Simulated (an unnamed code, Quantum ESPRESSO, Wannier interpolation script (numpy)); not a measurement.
# YSb: intrinsic spin Hall effect, part 2 of 2

Aim: the intrinsic spin Hall conductivity of YSb and its change with filling.

unnamed code; PBE, plane waves, spinors with spin–orbit coupling; Wannier interpolation.

So far. Step 2 (Self-consistent run): The run, held to time reversal, converged; its Fermi energy lies at 9.92 eV on this program's zero. Step 3 (Overlaps and projections): The run wrote the overlaps, projections and energies for the next step.

The database entry behind the starting cell differs from later determinations by our own check (about 0.5 % long), so it need not match the best structure at ambient conditions.

**4. Interpolation on dense meshes**

Level of this step: Wannier interpolation of PBE plane-wave DFT on spinors with spin-orbit coupling, PAW potentials; rigid bands, intrinsic parts (Wannier interpolation script (numpy)).

Now the model is summed over the zone. Several meshes show the convergence; the finer ones use the symmetry of the state to skip equivalent points.

A script picks the subspace from the projections, lowers the spread by a short descent, and takes spin and orbital operators from the orthonormalised projections. Pairs of states closer than 0.02 eV are damped in the spin and orbital sums (the key broadening serves the optics alone). Meshes are rounded to multiples of the Wannier mesh, and the results are averaged over the point group, which imposes its zeros and equalities. The tops of the windows are set anew from the energies on the Wannier mesh. 

Contents of berry.in:

```
seed = w
model = projections
fermi_energy = 9.92314
temperature = 100
threads = 2
electrons = 8
meshes = 28 28 28  60 60 60  88 88 88
reduce_mesh = true
outer_window = 0.04 35.44
frozen_window = 0.04 12.92
subspace_iterations = 15
spread_steps = 150
start = atomic
broadening = 0.2
bands_file = bands.tsv
path = 0 0 0  0.5 0 0.5  0.625 0.25 0.625  0.375 0.375 0.75  0 0 0  0.5 0.5 0.5
check_window = 1.5
```

Command:

```
python berry.py berry.in
```

What it wrote:

```text
Wannier interpolation of Berry-phase quantities

 bands 82, functions 26, k-points 64 (4 4 4), neighbours 8
 states in the outer window: 56 to 62; frozen: 10 to 18
 subspace: Omega_I = 33.6645 A^2 after 15 iterations; least singular value of the projections 1.55e-01; spread descent 15 steps; share on the trial orbitals 0.9831
 total spread 58.3016 A^2
   n      centre (A)                     spread (A^2)
   1    3.0950    3.0950    3.0950     2.9285
   2    3.0950    3.0950    3.0950     2.9285
   3    3.0950    3.0950    3.0950     3.2274
   4    3.0950    3.0950    3.0950     3.2274
   5    3.0950    3.0950    3.0950     3.2274
   6    3.0950    3.0950    3.0950     3.2274
[...]
sums are averaged over 96 operations of the point group (48 with time reversal)
 Fermi level of the model for 8 electrons at 100 K: 10.0560 eV (+133 meV from the typed one)

 bands on the path within 1.5 eV of the Fermi level: miss against the run's own, r.m.s. 37.1 meV, largest 161 meV (726 levels)
 model ready after 7 s

 anomalous Hall conductivity at the Fermi level (S/cm)
   mesh            T = 0: yz          zx          xy    |  T: yz          zx          xy       seconds   points summed
   28   28   28          0.0         0.0         0.0  |         0.0         0.0         0.0      14.2     21952
   60   60   60          0.0         0.0         0.0  |         0.0         0.0         0.0       5.1      7680
   88   88   88          0.0         0.0         0.0  |         0.0         0.0         0.0      13.5     20992
 mesh 28 28 28: spin Hall z:xy x:yz y:zx      40.2      40.2      40.2; orbital     -27.5     -27.5     -27.5; Nernst   0.000   0.000   0.000
 mesh 60 60 60: spin Hall z:xy x:yz y:zx      43.0      43.0      43.0; orbital     -28.8     -28.8     -28.8; Nernst   0.000   0.000   0.000
 mesh 88 88 88: spin Hall z:xy x:yz y:zx      41.6      41.6      41.6; orbital     -27.0     -27.0     -27.0; Nernst   0.000   0.000   0.000
 largest part removed by the averaging on the shifted mesh 28 28 28 (noise of model and mesh): ahc 0, shc 3, ohc 6

 at the Fermi level, T = 100 K: states below 8.000, density of states 0.313 /eV a cell
[...]
plasma energies xx yy zz (eV):    2.516    2.516    2.516
[...]
spin Hall conductivity ((hbar/e) S/cm); rows current, columns field
   x         0.0        0.0        0.0
             0.0        0.0       41.6
             0.0      -41.6        0.0
   y         0.0        0.0      -41.6
             0.0        0.0        0.0
            41.6        0.0        0.0
   z         0.0       41.6        0.0
           -41.6        0.0        0.0
             0.0        0.0        0.0
 orbital (atom-centred) Hall conductivity ((hbar/e) S/cm); rows current, columns field
   x         0.0        0.0        0.0
             0.0        0.0      -27.0
             0.0       27.0        0.0
   y         0.0        0.0       27.0
             0.0        0.0        0.0
           -27.0        0.0        0.0
   z         0.0      -27.0        0.0
            27.0        0.0        0.0
             0.0        0.0        0.0
[...]
done after 40 s
```

It took 40 s on 2 threads of Arm Neoverse V1, shared host; peak memory 0.31 GiB; 75 s of CPU time.

Counting electrons on the dense mesh moves the Fermi energy by +133 meV from the typed one; the mesh and smearing of the self-consistent run and the miss of the model all enter. All sums of the script use the moved value.

The model follows the run's bands within 1.5 eV of the Fermi energy to 37 meV r.m.s. and 161 meV at worst, inside the 50 and 400 meV that were set as limits.

Wannier model against the run's bands. The electronic bands at the labelled points (eV, zero at the Fermi level of the self-consistent run; # counts the bands kept):

```csv
point,#1,#2,#3,#4,#5,#6,#7,#8
Γ,0.28,0.28,1.09,1.09,1.09,1.09,1.19,1.19
0.47 of the way,-2.38,-2.38,-0.57,-0.57,-0.20,-0.20,0.37,0.37
X,-2.81,-2.81,-0.87,-0.87,-0.42,-0.42,-0.33,-0.33
0.47 of the way,-2.79,-2.79,-1.49,-1.49,-0.81,-0.81,0.25,0.25
U,-2.72,-2.72,-2.49,-2.49,-1.24,-1.24,1.09,1.09
0.47 of the way,-2.92,-2.92,-2.24,-2.24,-1.73,-1.73,2.18,2.18
K,-2.72,-2.72,-2.49,-2.49,-1.24,-1.24,1.09,1.09
0.47 of the way,-2.83,-2.83,-1.48,-1.48,-1.25,-1.25,1.93,1.93
Γ,0.28,0.28,1.09,1.09,1.09,1.09,1.19,1.19
0.47 of the way,-2.05,-2.05,-0.97,-0.97,-0.71,-0.71,1.83,1.83
L,-4.09,-4.09,-1.81,-1.81,-1.55,-1.55,2.98,2.98
```

The same for DFT:

```csv
point,#1,#2,#3,#4,#5,#6,#7,#8
Γ,0.28,0.28,1.09,1.09,1.09,1.09,1.19,1.19
X,-2.81,-2.81,-0.87,-0.87,-0.43,-0.43,-0.33,-0.33
U,-2.69,-2.69,-2.48,-2.48,-1.22,-1.22,1.16,1.16
K,-2.69,-2.69,-2.48,-2.48,-1.22,-1.22,1.16,1.16
Γ,0.28,0.28,1.09,1.09,1.09,1.09,1.19,1.19
L,-4.09,-4.09,-1.81,-1.81,-1.55,-1.55,2.98,2.98
```

On the meshes from coarse to fine the spin Hall component z:xy at 100 K reads 40, 43 and 42 (hbar/e) S/cm. The last step changes it by about 3 %.

T = 100 K, mesh [88, 88, 88]. The spin Hall conductivity, z:xy = x:yz = y:zx by shift of the Fermi energy, zero at the neutral filling:

```csv
shift of the Fermi energy (eV),"spin Hall conductivity, z:xy = x:yz = y:zx ((hbar/e) S/cm)"
-1.50,325
-1.40,305
-1.30,279
-1.20,244
-1.10,194
-1.00,134
-0.90,101
-0.80,86.6
-0.65,104
-0.55,171
-0.45,165
-0.35,124
-0.25,96.1
-0.15,72.9
-0.05,51.4
0.00,41.6
0.05,31.4
0.15,14.2
0.25,0
0.35,-10.4
0.45,-18.3
0.55,-24.5
0.65,-29.8
0.80,-41.3
0.90,-48.2
1.00,-53.4
1.10,-57.1
1.20,-37
1.30,-46.5
1.40,-70
1.50,-94.2
```

The orbital current is built from atom-centred L of all projected shells; its size, and at times its sign, hang on that choice and on the model.

T = 100 K, mesh [88, 88, 88]. Orbital Hall conductivity, z:xy = x:yz = y:zx against shift of the Fermi energy, zero at the neutral filling:

shift of the Fermi energy (eV), orbital Hall conductivity, z:xy = x:yz = y:zx ((hbar/e) S/cm) and a bar from the least value:
```
    -1.50        746 ##############################
    -1.35        632 ###########################
    -1.20        518 ########################
    -1.05        347 ###################
    -0.95        215 ################
    -0.80         75 ############
    -0.65        -97 #######
    -0.50       -376 
    -0.35       -285 ##
    -0.20       -160 ######
    -0.05        -56 #########
     0.00        -27 #########
     0.05          1 ##########
     0.20         74 ############
     0.35        131 ##############
     0.50        171 ###############
     0.65        196 ###############
     0.80        213 ################
     0.95        233 ################
     1.05        288 ##################
     1.20        480 #######################
     1.35        467 #######################
     1.50        427 #####################
```

Lorentzian half width 0.2 eV; sound only where both levels lie in the frozen window. Table of interband conductivity, Re xx = Re yy = Re zz by photon energy:

photon energy (eV), interband conductivity, Re xx = Re yy = Re zz (S/cm) and a bar:
```
    0.000        629 
    0.200        714 
    0.400        867 #
    0.600       1179 ###
    0.800       1566 #####
    1.000       2030 #######
    1.200       2378 #########
    1.400       2627 ##########
    1.600       2867 ###########
    1.800       3123 #############
    2.000       3373 ##############
    2.200       3619 ###############
    2.400       3890 ################
    2.600       4179 ##################
    2.800       4451 ###################
    3.000       4709 #####################
    3.200       4992 ######################
    3.400       5259 #######################
    3.600       5482 #########################
    3.800       5693 ##########################
    4.000       5890 ###########################
    4.200       6210 ############################
    4.400       6567 ##############################
    4.600       6513 ##############################
    4.800       6078 ############################
    5.000       5685 ##########################
    5.200       5288 ########################
    5.400       4957 ######################
    5.600       4598 ####################
    5.800       4140 ##################
    6.000       3965 #################
```

**5. Another try**

One choice of the model is changed to see whether the results hang on it: a narrow outer window.

Edit berry.in of step 4 so:

```diff
@@ -6,5 +6,4 @@
 electrons = 8
-meshes = 28 28 28  60 60 60  88 88 88
+meshes = 28 28 28  60 60 60
 reduce_mesh = true
-outer_window = 0.04 35.44
 frozen_window = 0.04 12.92
@@ -14,2 +13,3 @@
 broadening = 0.2
+outer_window = 0.04 21.86
 bands_file = bands.tsv
```

Command:

```
python berry.py berry.in
```

What it wrote:

```text
Wannier interpolation of Berry-phase quantities

 bands 82, functions 26, k-points 64 (4 4 4), neighbours 8
 states in the outer window: 26 to 34; frozen: 10 to 18
 subspace: Omega_I = 51.5115 A^2 after 7 iterations; least singular value of the projections 8.00e-13; spread descent 101 steps; share on the trial orbitals 0.9916
 total spread 86.7679 A^2
   n      centre (A)                     spread (A^2)
   1    3.0835    3.0847    3.0953     3.9311
   2    3.0975    3.0979    3.0869     3.9346
   3    3.0984    3.0887    3.0950     6.2014
   4    3.0686    3.0793    3.1056     6.1795
   5    3.1081    3.1031    3.0872     6.2124
   6    3.0942    3.0764    3.1040     6.2265
[...]
sums are averaged over 96 operations of the point group (48 with time reversal)
 Fermi level of the model for 8 electrons at 100 K: 10.0759 eV (+153 meV from the typed one)

 bands on the path within 1.5 eV of the Fermi level: miss against the run's own, r.m.s. 83.9 meV, largest 539 meV (721 levels)
 model ready after 7 s

 anomalous Hall conductivity at the Fermi level (S/cm)
   mesh            T = 0: yz          zx          xy    |  T: yz          zx          xy       seconds   points summed
   28   28   28          0.0         0.0         0.0  |         0.0         0.0         0.0      14.3     21952
   60   60   60          0.0         0.0         0.0  |         0.0         0.0         0.0       5.2      7680
 mesh 28 28 28: spin Hall z:xy x:yz y:zx     116.5     116.5     116.5; orbital    -118.0    -118.0    -118.0; Nernst   0.000   0.000   0.000
 mesh 60 60 60: spin Hall z:xy x:yz y:zx      99.7      99.7      99.7; orbital    -111.4    -111.4    -111.4; Nernst   0.000   0.000   0.000
 largest part removed by the averaging on the shifted mesh 28 28 28 (noise of model and mesh): ahc 6, shc 53, ohc 30

 at the Fermi level, T = 100 K: states below 7.996, density of states 0.245 /eV a cell
[...]
plasma energies xx yy zz (eV):    2.417    2.417    2.417
[...]
spin Hall conductivity ((hbar/e) S/cm); rows current, columns field
   x         0.0        0.0        0.0
             0.0        0.0       99.7
             0.0      -99.7        0.0
   y         0.0        0.0      -99.7
             0.0        0.0        0.0
            99.7        0.0        0.0
   z         0.0       99.7        0.0
           -99.7        0.0        0.0
             0.0        0.0        0.0
 orbital (atom-centred) Hall conductivity ((hbar/e) S/cm); rows current, columns field
   x         0.0        0.0        0.0
             0.0        0.0     -111.4
             0.0      111.4        0.0
   y         0.0        0.0      111.4
             0.0        0.0        0.0
          -111.4        0.0        0.0
   z         0.0     -111.4        0.0
           111.4        0.0        0.0
             0.0        0.0        0.0
[...]
done after 26 s
```

It took 26 s on 2 threads; peak memory 0.31 GiB.

Numbers from this step:

- gauge-invariant spread: 51.51 Å²
- miss along the path near the Fermi energy, r.m.s.: 0.08387 eV
- miss along the path near the Fermi energy, largest: 0.5386 eV
- total spread: 86.77 Å²

The miss along the path goes from 37 to 84 meV r.m.s. That is beyond the limits, so its sums don't count.

**6. A variant**

One choice of the model is changed to see whether the results hang on it: a higher frozen window.

Edit berry.in of step 5 so:

```diff
@@ -8,3 +8,3 @@
 reduce_mesh = true
-frozen_window = 0.04 12.92
+outer_window = 0.04 35.44
 subspace_iterations = 15
@@ -13,3 +13,3 @@
 broadening = 0.2
-outer_window = 0.04 21.86
+frozen_window = 0.04 15.92
 bands_file = bands.tsv
```

Command:

```
python berry.py berry.in
```

What it wrote:

```text
Wannier interpolation of Berry-phase quantities

 bands 82, functions 26, k-points 64 (4 4 4), neighbours 8
 states in the outer window: 56 to 62; frozen: 16 to 20
 subspace: Omega_I = 37.2833 A^2 after 15 iterations; least singular value of the projections 1.56e-01; spread descent 15 steps; share on the trial orbitals 0.9840
 total spread 63.0665 A^2
   n      centre (A)                     spread (A^2)
   1    3.0950    3.0950    3.0950     3.0829
   2    3.0950    3.0950    3.0950     3.0829
   3    3.0950    3.0950    3.0950     3.7714
   4    3.0950    3.0950    3.0950     3.7714
   5    3.0950    3.0950    3.0950     3.7714
   6    3.0950    3.0950    3.0950     3.7714
[...]
sums are averaged over 96 operations of the point group (48 with time reversal)
 Fermi level of the model for 8 electrons at 100 K: 10.0712 eV (+148 meV from the typed one)

 bands on the path within 1.5 eV of the Fermi level: miss against the run's own, r.m.s. 16.0 meV, largest 49 meV (718 levels)
 model ready after 4 s

 anomalous Hall conductivity at the Fermi level (S/cm)
   mesh            T = 0: yz          zx          xy    |  T: yz          zx          xy       seconds   points summed
   28   28   28          0.0         0.0         0.0  |         0.0         0.0         0.0      14.1     21952
   60   60   60          0.0         0.0         0.0  |         0.0         0.0         0.0       5.0      7680
 mesh 28 28 28: spin Hall z:xy x:yz y:zx      75.7      75.7      75.7; orbital     -25.8     -25.8     -25.8; Nernst   0.000   0.000   0.000
 mesh 60 60 60: spin Hall z:xy x:yz y:zx      77.9      77.9      77.9; orbital     -24.1     -24.1     -24.1; Nernst   0.000   0.000   0.000
 largest part removed by the averaging on the shifted mesh 28 28 28 (noise of model and mesh): ahc 0, shc 2, ohc 5

 at the Fermi level, T = 100 K: states below 8.001, density of states 0.305 /eV a cell
[...]
plasma energies xx yy zz (eV):    2.538    2.538    2.538
[...]
spin Hall conductivity ((hbar/e) S/cm); rows current, columns field
   x         0.0        0.0        0.0
             0.0        0.0       77.9
             0.0      -77.9        0.0
   y         0.0        0.0      -77.9
             0.0        0.0        0.0
            77.9        0.0        0.0
   z         0.0       77.9        0.0
           -77.9        0.0        0.0
             0.0        0.0        0.0
 orbital (atom-centred) Hall conductivity ((hbar/e) S/cm); rows current, columns field
   x         0.0        0.0        0.0
             0.0        0.0      -24.1
             0.0       24.1        0.0
   y         0.0        0.0       24.1
             0.0        0.0        0.0
           -24.1        0.0        0.0
   z         0.0      -24.1        0.0
            24.1        0.0        0.0
             0.0        0.0        0.0
[...]
done after 23 s
```

Elapsed: 24 s, on 2 threads; peak memory 0.31 GiB; 43 s of CPU time.

Numbers from this step:

```
gauge-invariant spread                             : 37.28 Å²
miss along the path near the Fermi energy, r.m.s.  : 0.01601 eV
miss along the path near the Fermi energy, largest : 0.04883 eV
total spread                                       : 63.07 Å²
```

On the same mesh the spin Hall value goes from 43 to 78 (hbar/e) S/cm, a change of 81 %, so this choice matters.

**7. Size in conductance quanta**

The volume an atom is 29.65 Å³, and its cube root, d = 3.09 Å, serves as a length scale. One conductance quantum over that length gives (e²/h)/d = 3.874×10⁻⁵ S / 3.09×10⁻⁸ cm = 1254 S/cm. The computed 42 (ħ/e) × S/cm is 0.03 of that. For a sample with a resistivity of 50 μΩ cm (σ = 2×10⁴ S/cm, a value assumed for the example) the spin Hall angle, θ = (2e/ħ) σ_s/σ, would be 2 × 42/20000 = 0.42 %; authors who leave out the factor 2 quote half of that.

**8. Outcome**

```json
{
  "spin Hall conductivity z:xy (spin:current,field) at 100 K": "42 (hbar/e) S/cm",
  "orbital Hall conductivity z:xy at 100 K, atom-centred L of all projected shells": "-27 (hbar/e) S/cm",
  "Wannier functions": "26, miss along the path 37 meV r.m.s. near the Fermi energy"
}
```

**Reading.** The spin Hall conductivity z:xy is 42 (hbar/e) S/cm, a small value. Within ±1.0 eV this spin Hall component is largest in size, about 174, with the Fermi energy shifted by -0.50 eV, and it changes sign in that range; away from zero shift the mesh wasn't checked. Only the intrinsic part is computed; wherever there are carriers, scattering adds side-jump and skew parts of either sign.

[Logs and program files are shortened in this print: banners, set-up blocks, solver, clock and traceback lines can be left out without a mark of their own.]

[Logs are printed without paths, hosts, clocks, repeated set-up lines and the standing remarks that a program may print on its own settings, such as how far it seeks lower states.]

[Hosts, paths, dates, database ids (printed as entryN), source tags and the programs' standing remarks are cut or masked in the printed files.]

[Where a cell is said to come from a database of computed structures, the database is the Materials Project.]

[Lattice constants of own cells that a recipe calls measured were typed without a cited source.]

[This study's Quantum ESPRESSO runs used version 7.5.]
